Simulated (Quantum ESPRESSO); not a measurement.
# NaNiO2: energy against a fixed spin moment

Wanted: E(M) for NaNiO2 from a parallel start.

Calculated with Quantum ESPRESSO 7.5; PBE; plane waves with GBRV 1.5 PBE potentials, no spin-orbit coupling.

Most raw output is cut from this account.

**1. Set-up**

It takes space group C2/m (No. 12, monoclinic). Conventional cell: a = 5.330 Å, b = 2.860 Å, c = 5.590 Å, α = 90.00°, β = 110.50°, γ = 90.00°. Na has 6 O at 2.29 to 2.34 Å nearest. Nearest to Ni lie 6 O at 1.95 to 2.17 Å. Nearest to O lie 3 Ni at 1.95 to 2.17 Å and 3 Na at 2.29 to 2.34 Å. Farther neighbours and most contacts between anions are not listed.

The cell comes from the Crystallography Open Database.

**2. No moment imposed**

ASE passes magmoms on as starting_magnetization. pw.x reads values of 1 or more as Bohr magnetons; where all are smaller, it reads them as fractions of the valence charge.

File pw.py:

```python
from ase import Atoms
from ase.calculators.espresso import Espresso, EspressoProfile

atoms = Atoms(['Na', 'Ni', 'O', 'O'],
    cell=[[2.665, -1.43, 0.0],
         [2.665, 1.43, 0.0],
         [-1.95765926, 0.0, 5.23599754]],
    scaled_positions=[[0.5, 0.5, 0.5],
         [0.0, 0.0, 0.0],
         [0.278, 0.278, 0.795],
         [0.722, 0.722, 0.205]],
    pbc=True,
    magmoms=[0.0, 2.0, 0.0, 0.0])
input_data = {
    'control': {'calculation': 'scf', 'prefix': 'pwscf', 'outdir': './tmp', 'disk_io': 'nowf', 'tprnfor': True, 'tstress': True},
    'system': {'ecutwfc': 40.0, 'ecutrho': 280.0, 'nbnd': 29, 'occupations': 'smearing', 'smearing': 'fd', 'degauss': 0.00734986, 'nspin': 2},
    'electrons': {'conv_thr': 8e-09, 'electron_maxstep': 150, 'mixing_beta': 0.3},
}
atoms.calc = Espresso(
    profile=EspressoProfile(command='mpirun -n 2 pw.x -nk 2', pseudo_dir='pseudo'),
    pseudopotentials={'O': 'o_pbe_v1.2.uspp.F.UPF', 'Ni': 'ni_pbe_v1.4.uspp.F.UPF', 'Na': 'na_pbe_v1.5.uspp.F.UPF'},
    input_data=input_data,
    kpts=(8, 8, 4),
    koffset=(0, 0, 0))
energy = atoms.get_potential_energy(force_consistent=True)
print(f'free energy: {energy:.6f} eV')
print('site moments (muB):', atoms.get_magnetic_moments().round(3))
```

File espresso.pwi:

```
&CONTROL
   calculation      = 'scf'
   tstress          = .true.
   tprnfor          = .true.
   outdir           = './tmp'
   prefix           = 'pwscf'
   disk_io          = 'nowf'
   pseudo_dir       = 'pseudo'
/
&SYSTEM
   nbnd             = 29
   ecutwfc          = 40.0
   ecutrho          = 280.0
   occupations      = 'smearing'
   degauss          = 0.00734986
   smearing         = 'fd'
   nspin            = 2
   starting_magnetization(1) = 0.0
   starting_magnetization(2) = 2.0
   starting_magnetization(3) = 0.0
   ntyp             = 3
   nat              = 4
   ibrav            = 0
/
&ELECTRONS
   electron_maxstep = 150
   conv_thr         = 8e-09
   mixing_beta      = 0.3
/
&IONS
/
&CELL
/
&FCP
/
&RISM
/
ATOMIC_SPECIES
Na  22.98976928 na_pbe_v1.5.uspp.F.UPF
Ni  58.6934 ni_pbe_v1.4.uspp.F.UPF
O  15.999 o_pbe_v1.2.uspp.F.UPF

K_POINTS automatic
8 8 4  0 0 0

CELL_PARAMETERS angstrom
2.66500000000000 -1.43000000000000 0.00000000000000
2.66500000000000 1.43000000000000 0.00000000000000
-1.95765926000000 0.00000000000000 5.23599754000000

ATOMIC_POSITIONS angstrom
Na  1.6861703700 0.0000000000 2.6179987700  
Ni  0.0000000000 0.0000000000 0.0000000000  
O  -0.0745991117 0.0000000000 4.1626180443  
O  3.4469398517 -0.0000000000 1.0733794957
```

On the command line:

```sh
OMP_NUM_THREADS=1 python3 pw.py > pw.log
```

It took 36 s on 2 MPI ranks of Intel Xeon 6975P-C (Granite Rapids), shared host; peak memory 0.37 GiB; 71 s of CPU time.

Spin moment in the atom's sphere by atom:

```csv
atom,spin moment in the atom's sphere (μB)
Na1,0.004
Ni2,0.723
O3,0.114
O4,0.114
```

This step gave:

- smearing term TS: 0.03885 eV
- pressure: -1.377 GPa
- magnetization: 0.996 μB
- absolute magnetization: 1.03 μB
- final state: ferromagnetic

**3. Moment fixed at 0 μB**

The two spin channels are filled to separate Fermi energies, so that the total moment meets the target. Half of the up one less the down one is the slope dE/dM.

pw.py, as its differences from that of step 2:

```diff
@@ -12,6 +12,6 @@
     pbc=True,
-    magmoms=[0.0, 2.0, 0.0, 0.0])
+    magmoms=[0.0, 0.1, 0.0, 0.0])
 input_data = {
     'control': {'calculation': 'scf', 'prefix': 'pwscf', 'outdir': './tmp', 'disk_io': 'nowf', 'tprnfor': True, 'tstress': True},
-    'system': {'ecutwfc': 40.0, 'ecutrho': 280.0, 'nbnd': 29, 'occupations': 'smearing', 'smearing': 'fd', 'degauss': 0.00734986, 'nspin': 2},
+    'system': {'ecutwfc': 40.0, 'ecutrho': 280.0, 'nbnd': 29, 'occupations': 'smearing', 'smearing': 'fd', 'degauss': 0.00734986, 'nspin': 2, 'tot_magnetization': 0.0},
     'electrons': {'conv_thr': 8e-09, 'electron_maxstep': 150, 'mixing_beta': 0.3},
```

espresso.pwi, as its differences from that of step 2:

```diff
@@ -11,2 +11,3 @@
    nbnd             = 29
+   tot_magnetization = 0.0
    ecutwfc          = 40.0
@@ -18,3 +19,3 @@
    starting_magnetization(1) = 0.0
-   starting_magnetization(2) = 2.0
+   starting_magnetization(2) = 0.1
    starting_magnetization(3) = 0.0
```

On the command line:

```sh
OMP_NUM_THREADS=1 python3 pw.py > pw.log
```

Run time: 38 s. Hardware: 2 MPI ranks; peak memory 0.37 GiB.

Read from the output:

```
magnetization                                 : 0 μB
absolute magnetization                        : 0 μB
half the difference of the two Fermi energies : 0.1 meV
largest moment                                : 0 μB
```

**4. Moment fixed at 0.266 μB**

pw.py, as its differences from that of step 3:

```diff
@@ -12,6 +12,6 @@
     pbc=True,
-    magmoms=[0.0, 0.1, 0.0, 0.0])
+    magmoms=[0.0, 0.266, 0.0, 0.0])
 input_data = {
     'control': {'calculation': 'scf', 'prefix': 'pwscf', 'outdir': './tmp', 'disk_io': 'nowf', 'tprnfor': True, 'tstress': True},
-    'system': {'ecutwfc': 40.0, 'ecutrho': 280.0, 'nbnd': 29, 'occupations': 'smearing', 'smearing': 'fd', 'degauss': 0.00734986, 'nspin': 2, 'tot_magnetization': 0.0},
+    'system': {'ecutwfc': 40.0, 'ecutrho': 280.0, 'nbnd': 29, 'occupations': 'smearing', 'smearing': 'fd', 'degauss': 0.00734986, 'nspin': 2, 'tot_magnetization': 0.266},
     'electrons': {'conv_thr': 8e-09, 'electron_maxstep': 150, 'mixing_beta': 0.3},
```

On the command line:

```sh
OMP_NUM_THREADS=1 python3 pw.py > pw.log
```

It took 45 s on 2 MPI ranks; peak memory 0.37 GiB; 88 s of CPU time.

Spin moment in the atom's sphere by atom:

```csv
atom,spin moment in the atom's sphere (μB)
Na1,0.001
Ni2,0.198
O3,0.029
O4,0.029
```

Numbers from this step:

```yaml
magnetization: 0.266 μB
absolute_magnetization: 0.281 μB
half_the_difference_of_the_two_fermi_energies: -91 meV
```

**5. Moment fixed at 0.532 μB**

pw.py, as its differences from that of step 4:

```diff
@@ -12,6 +12,6 @@
     pbc=True,
-    magmoms=[0.0, 0.266, 0.0, 0.0])
+    magmoms=[0.0, 0.532, 0.0, 0.0])
 input_data = {
     'control': {'calculation': 'scf', 'prefix': 'pwscf', 'outdir': './tmp', 'disk_io': 'nowf', 'tprnfor': True, 'tstress': True},
-    'system': {'ecutwfc': 40.0, 'ecutrho': 280.0, 'nbnd': 29, 'occupations': 'smearing', 'smearing': 'fd', 'degauss': 0.00734986, 'nspin': 2, 'tot_magnetization': 0.266},
+    'system': {'ecutwfc': 40.0, 'ecutrho': 280.0, 'nbnd': 29, 'occupations': 'smearing', 'smearing': 'fd', 'degauss': 0.00734986, 'nspin': 2, 'tot_magnetization': 0.532},
     'electrons': {'conv_thr': 8e-09, 'electron_maxstep': 150, 'mixing_beta': 0.3},
```

On the command line:

```sh
OMP_NUM_THREADS=1 python3 pw.py > pw.log
```

The job ended after 45 s (2 MPI ranks; peak memory 0.37 GiB; 88 s of CPU time).

Numbers from this step:

```yaml
magnetization: 0.532 μB
absolute_magnetization: 0.558 μB
half_the_difference_of_the_two_fermi_energies: -157.4 meV
largest_moment: 0.3928 μB
```

**6. An input with a fault**

As a test, an input with a fault in it is run.

File pw.in:

```
&CONTROL
  calculation = 'scf'
  prefix = 'pwscf'
  outdir = './tmp'
  pseudo_dir = './pseudo'
  disk_io = 'nowf'
  tprnfor = .true.
  tstress = .true.
/
&SYSTEM
  ibrav = 0
  nat = 4
  ntyp = 3
  ecutwfc = 40
  ecutrho = 280
  nbnd = 29
  occupations = 'smearing'
  smearing = 'fd'
  degaus = 0.00734986
  nspin = 2
  starting_magnetization(1) = 0
  starting_magnetization(2) = 0.1111
  starting_magnetization(3) = 0
/
&ELECTRONS
  conv_thr = 8d-09
  electron_maxstep = 75
  mixing_beta = 0.3
/
ATOMIC_SPECIES
Na     22.9898 na_pbe_v1.5.uspp.F.UPF
Ni     58.6934 ni_pbe_v1.4.uspp.F.UPF
O      15.9990 o_pbe_v1.2.uspp.F.UPF
CELL_PARAMETERS angstrom
   2.6650000000   -1.4300000000    0.0000000000
   2.6650000000    1.4300000000    0.0000000000
  -1.9576592612    0.0000000000    5.2359975379
ATOMIC_POSITIONS crystal
Na      0.5000000000    0.5000000000    0.5000000000
Ni      0.0000000000    0.0000000000    0.0000000000
O       0.2780000000    0.2780000000    0.7950000000
O       0.7220000000    0.7220000000    0.2050000000
K_POINTS automatic
8 8 4 0 0 0
```

On the command line:

```sh
OMP_NUM_THREADS=1 mpirun -n 2 pw.x -nk 2 -in pw.in > pw.out
```

The job ended after 0.72 s (2 MPI ranks; peak memory 0.05 GiB).

The program refused the input before any cycle.

The program's message: “read_namelists (1): bad line in namelist &system: " degaus = 0.00734986" (error could be in the previous line)”

A key was misspelt on purpose.

**7. The curve**

The runs not shown differ in the target, the start and the number of states alone. The point at 1.00 μB is the free run, entered with slope zero.

The energy over the lowest by total spin moment:

```csv
total spin moment (μB a cell),energy over the lowest (meV a cell)
0.000,118
0.266,106
0.532,71.7
0.798,26.4
0.996,0
1.064,10.8
1.330,83.6
1.596,171
```

dE/dM against total spin moment:

```csv
total spin moment (μB a cell),dE/dM (meV/μB)
0.000,0.106
0.266,-91.0
0.532,-157
0.798,-171
0.996,0
1.064,216
1.330,309
1.596,342
```

The largest site moment by total spin moment:

```csv
total spin moment (μB a cell),largest site moment (μB)
0.000,4.5e-5
0.266,0.198
0.532,0.393
0.798,0.583
0.996,0.723
1.064,0.767
1.330,0.936
1.596,1.10
```

**8. Outcome**

* moment of the free run: 1.00 μB a cell
* energy at zero total moment: 118 meV a cell over the lowest

**Reading.** At zero total moment the site moments vanish, so the 118 meV a cell is the energy of forming them. The points show one minimum alone. The cell holds one seeded atom, so opposed orders, which may lie lower, cannot form in it. Energies are free energies at an electronic temperature of 1160 K, which lowers moments and differences where the moments are itinerant. No Hubbard term acts here. In such compounds local and semilocal functionals without one often delocalise the d electrons, and can shrink or lose moments and miss the size, sign and order of the couplings. The smearing term is large for its width, so states at the Fermi level are partly filled: at this level the cell is a metal or has a gap of a few widths at most.

[Logs and program files are shortened in this print: banners, set-up blocks, solver, clock and traceback lines can be left out without a mark of their own.]

[Logs are printed without paths, hosts, clocks, repeated set-up lines and the standing remarks that a program may print on its own settings, such as how far it seeks lower states.]

[Hosts, paths, dates, database ids (printed as entryN), source tags and the programs' standing remarks are cut or masked in the printed files.]

[Where a cell is said to come from a database of computed structures, the database is the Materials Project.]
